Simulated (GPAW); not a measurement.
# CsPbBr3: convergence and level of theory in optics, part 2 of 2

Settings are changed, step by step, from a base run on CsPbBr3.

GPAW 26.7.0; DFT, LDA, plane-wave PAW (GPAW data sets), scalar-relativistic, RPA, optical limit.

So far, electronic dielectric constant ε∞, mean over x, y and z (by symmetry where fewer were run): step 4 (dielectric function, RPA) 5.34.

**7. Tetrahedron sum**

Another way to do the sum over the zone.

Contents of df.py:

```python
from gpaw.response.df import DielectricFunction

df = DielectricFunction('full.gpw', frequencies={'type': 'nonlinear', 'domega0': 0.03, 'omega2': 8},
                        ecut=50,
                        eta=0.2,
                        nbands=86,
                        integrationmode='tetrahedron integration',
                        txt='df.txt')
for direction in ['x']:
    df.get_dielectric_function(xc='RPA', direction=direction, filename=f'df_{direction}.csv')
```

On the command line:

```
$ OMP_NUM_THREADS=1 python df.py
```

Numbers of over 12 decimals in the logs are rounded to 6 here.

Output:

```text
Using integrator: TetrahedronIntegrator
NonLinearFrequencyDescriptor(from 0.000 to 47.253 eV, 458 points)
Nonperiodic BCs:  [False False False]
Using integrator: TetrahedronIntegrator
NonLinearFrequencyDescriptor(from 0.000 to 47.253 eV, 458 points)
Nonperiodic BCs:  [False False False]

Calculating chi0 body with:
    Ground state adapter containing:
    Number of spins: 1
    Number of kpoints: 216
    Number of irreducible kpoints: 20
    Number of completely occupied states: 22
    Number of partially occupied states: 22

    Linear response parametrization:
[...]
20 groups of equivalent kpoints. 90.740741% reduction.

Calculating chi0 optical extensions with:
    Ground state adapter containing:
    Number of spins: 1
    Number of kpoints: 216
    Number of irreducible kpoints: 20
    Number of completely occupied states: 22
    Number of partially occupied states: 22

    Linear response parametrization:
    Number of frequency points: 458
    Planewave cutoff: 50.0
    Number of bands: 86
    Number of planewaves: 171
    Broadening (eta): 0.2
Integrating chi0 head and wings.

Symmetries of q_c:
    Direct symmetries (Uq -> q): 48
    Indirect symmetries (TUq -> q): 0
In total 48 allowed symmetries.

20 groups of equivalent kpoints. 90.740741% reduction.
```

It took 41 s on 1 thread of Arm Neoverse V2, shared host; peak memory 0.92 GiB.

This step gave:

```
electronic dielectric constant ε∞, mean over x, y and z (by symmetry where fewer were run) : 5.122
main peak of Im epsilon, first axis                                                        : 3.731 eV
```

The tetrahedron sum gives smoother curves; where it departs from the point sum, at least one of the two isn't converged on this mesh.

The Im ε has structure finer than the step of the table below, so its rows give means over 0.5 eV, whole bins alone (the curve runs from 0 to 22.6 eV). Peaks (eV: height): base run 2.47: 4.40, 3.02: 5.03, 3.64: 4.54, 7.15: 2.58, 9.96: 2.01; tetrahedron sum 3.72: 5.12.

The runs together. Im ε against photon energy; means over each step:

```
photon energy (eV)  base run  tetrahedron sum
               0.5     0.118           0.0652
               1.0     0.484            0.170
               1.5      1.24            0.513
               2.0      2.38             1.47
               2.5      3.81             2.90
               3.0      4.46             4.36
               3.5      4.21             5.02
               4.0      3.65             5.02
               4.5      3.25             4.54
               5.0      3.00             3.64
               5.5      2.11             2.42
               6.0      2.27             2.21
               6.5      1.97             2.18
               7.0      2.34             2.42
               7.5      2.23             2.24
               8.0      1.76             1.82
               8.5      1.49             1.50
               9.0      1.40             1.40
               9.5      1.58             1.61
              10.0      1.89             1.87
              10.5      1.57             1.60
              11.0      1.32             1.36
              11.5      1.25             1.25
              12.0      1.14             1.15
              12.5      1.09             1.11
              13.0      1.07             1.11
              13.5      1.18             1.19
              14.0      1.16             1.15
              14.5      1.20             1.17
              15.0      1.15             1.15
              15.5     0.942            0.948
              16.0     0.859            0.918
              16.5     0.846            0.834
              17.0     0.779            0.785
              17.5     0.694            0.700
              18.0     0.625            0.621
              18.5     0.544            0.555
              19.0     0.529            0.570
              19.5     0.568            0.575
              20.0     0.571            0.567
              20.5     0.529            0.527
              21.0     0.590            0.578
              21.5     0.611            0.600
              22.0     0.563            0.566
```

ε∞ goes from 5.34 to 5.12 and the main peak, at 3.00 eV before, now lies at 3.73 eV, at about the same cost with the bands' step included (this step alone took 41 s, against 34 s).

**8. ALDA kernel**

ALDA on top of RPA lets exchange and correlation respond too.

This step: DFT, LDA, plane-wave PAW (GPAW data sets), scalar-relativistic, linear-response TDDFT with the ALDA kernel, optical limit (GPAW 26.7.0).

Contents of df.py:

```python
from gpaw.response.df import DielectricFunction

df = DielectricFunction('full.gpw', frequencies={'type': 'nonlinear', 'domega0': 0.03, 'omega2': 8},
                        ecut=50,
                        eta=0.2,
                        nbands=86,
                        txt='df.txt')
for direction in ['x']:
    df.get_dielectric_function(xc='ALDA', direction=direction, filename=f'df_{direction}.csv')
```

On the command line:

```
$ OMP_NUM_THREADS=1 python df.py
```

Output:

```text
Using integrator: PointIntegrator
NonLinearFrequencyDescriptor(from 0.000 to 47.253 eV, 458 points)
Nonperiodic BCs:  [False False False]
Using integrator: PointIntegrator
NonLinearFrequencyDescriptor(from 0.000 to 47.253 eV, 458 points)
Nonperiodic BCs:  [False False False]

Calculating chi0 body with:
    Ground state adapter containing:
    Number of spins: 1
    Number of kpoints: 216
    Number of irreducible kpoints: 20
    Number of completely occupied states: 22
    Number of partially occupied states: 22

    Linear response parametrization:
    q_c: [0.0, 0.0, 0.0]
[...]
Calculating chi0 optical extensions with:
    Ground state adapter containing:
    Number of spins: 1
    Number of kpoints: 216
    Number of irreducible kpoints: 20
    Number of completely occupied states: 22
    Number of partially occupied states: 22

    Linear response parametrization:
    Number of frequency points: 458
    Planewave cutoff: 50.0
    Number of bands: 86
    Number of planewaves: 171
    Broadening (eta): 0.2
Integrating chi0 head and wings.

Symmetries of q_c:
    Direct symmetries (Uq -> q): 48
    Indirect symmetries (TUq -> q): 0
In total 48 allowed symmetries.

20 groups of equivalent kpoints. 90.740741% reduction.

Integral kind: spectral function wings
```

It took 47 s on 1 thread; peak memory 2.2 GiB.

Read-outs, printed or worked out from the files:

```
electronic dielectric constant ε∞, mean over x, y and z (by symmetry where fewer were run) : 5.604
main peak of Im epsilon, first axis                                                        : 2.993 eV
```

The Im ε has structure finer than the step of the table below, so its rows give means over 0.5 eV, whole bins alone (the curve runs from 0 to 22.6 eV). Peaks (eV: height): base run 2.47: 4.40, 3.02: 5.03, 3.64: 4.54, 7.15: 2.58, 9.96: 2.01; ALDA kernel 2.47: 4.69, 2.98: 5.33, 3.64: 4.81, 7.10: 2.93, 9.96: 2.22.

The runs together. The Im ε by photon energy; means over each step:

```
photon energy (eV)  base run  ALDA kernel
               0.5     0.118        0.124
               1.0     0.484        0.509
               1.5      1.24         1.31
               2.0      2.38         2.53
               2.5      3.81         4.06
               3.0      4.46         4.73
               3.5      4.21         4.48
               4.0      3.65         3.82
               4.5      3.25         3.41
               5.0      3.00         3.11
               5.5      2.11         2.20
               6.0      2.27         2.51
               6.5      1.97         2.26
               7.0      2.34         2.73
               7.5      2.23         2.37
               8.0      1.76         1.80
               8.5      1.49         1.48
               9.0      1.40         1.49
               9.5      1.58         1.72
              10.0      1.89         2.05
              10.5      1.57         1.63
              11.0      1.32         1.41
              11.5      1.25         1.38
              12.0      1.14         1.31
              12.5      1.09         1.29
              13.0      1.07         1.21
              13.5      1.18         1.36
              14.0      1.16         1.33
              14.5      1.20         1.36
              15.0      1.15         1.19
              15.5     0.942        0.975
              16.0     0.859        0.908
              16.5     0.846        0.866
              17.0     0.779        0.763
              17.5     0.694        0.676
              18.0     0.625        0.598
              18.5     0.544        0.534
              19.0     0.529        0.552
              19.5     0.568        0.614
              20.0     0.571        0.597
              20.5     0.529        0.569
              21.0     0.590        0.636
              21.5     0.611        0.626
              22.0     0.563        0.553
```

ε∞ goes from 5.34 to 5.60 and the main peak goes from 3.00 to 2.99 eV, at about the same cost with the bands' step included (this step alone took 47 s, against 34 s).

**9. The ladder**

Missteps, static runs and runs along another axis are left out of this table.

Times include the step that made the bands; memory is that of the last step alone.

Times are for 1 thread of Arm Neoverse V2, shared host. The runs compared:

```
no.                       run  electronic dielectric constant ε∞, mean over x, y and z (by symmetry where fewer were run)  main peak of Im epsilon, first axis (eV)     time  memory (GiB)
  1  dielectric function, RPA                                                                                       5.341                                     3.000  5.6 min          0.91
  2               fewer bands                                                                                       5.310                                     3.001  5.3 min          0.84
  3           tetrahedron sum                                                                                       5.122                                     3.731  5.7 min          0.92
  4               ALDA kernel                                                                                       5.604                                     2.993  5.8 min           2.2
```

**10. Summary of results**

| Item | Value |
| --- | --- |
| electronic dielectric constant ε∞, mean over x, y and z (by symmetry where fewer were run) (RPA) | 5.34 |
| main peak of Im epsilon, first axis | 3.00 eV |

**Reading.** ε∞, missteps apart, moves most in “ALDA kernel” (+5 %) and “tetrahedron sum” (-4 %). It changes by under 1 % in “fewer bands”. On the mesh the gap is 1.33 eV and the least direct gap 1.33 eV. Across the runs of step 9 the electronic dielectric constant ε∞, mean over x, y and z (by symmetry where fewer were run) runs from 5.12 (tetrahedron sum) to 5.60 (ALDA kernel). In the base spectrum excitons and phonon-assisted transitions are missing; LDA gaps are as a rule too small, which pulls the onset down and ε∞ up, while the missing spin-orbit coupling works the other way with such heavy atoms. Spin-orbit coupling is left out although heavy atoms are present. The sum runs over mesh points, so small or evenly spaced maxima can still be ripples of the mesh. The curves end at 23 eV, about where the summed bands run out.

[Machine, clock and banner lines and Python warnings are left out of the logs.]

[Logs are printed without paths, hosts, clocks, repeated set-up lines and the standing remarks that a program may print on its own settings, such as how far it seeks lower states.]

[Hosts, paths, dates, database ids (printed as entryN), source tags and the programs' standing remarks are cut or masked in the printed files.]
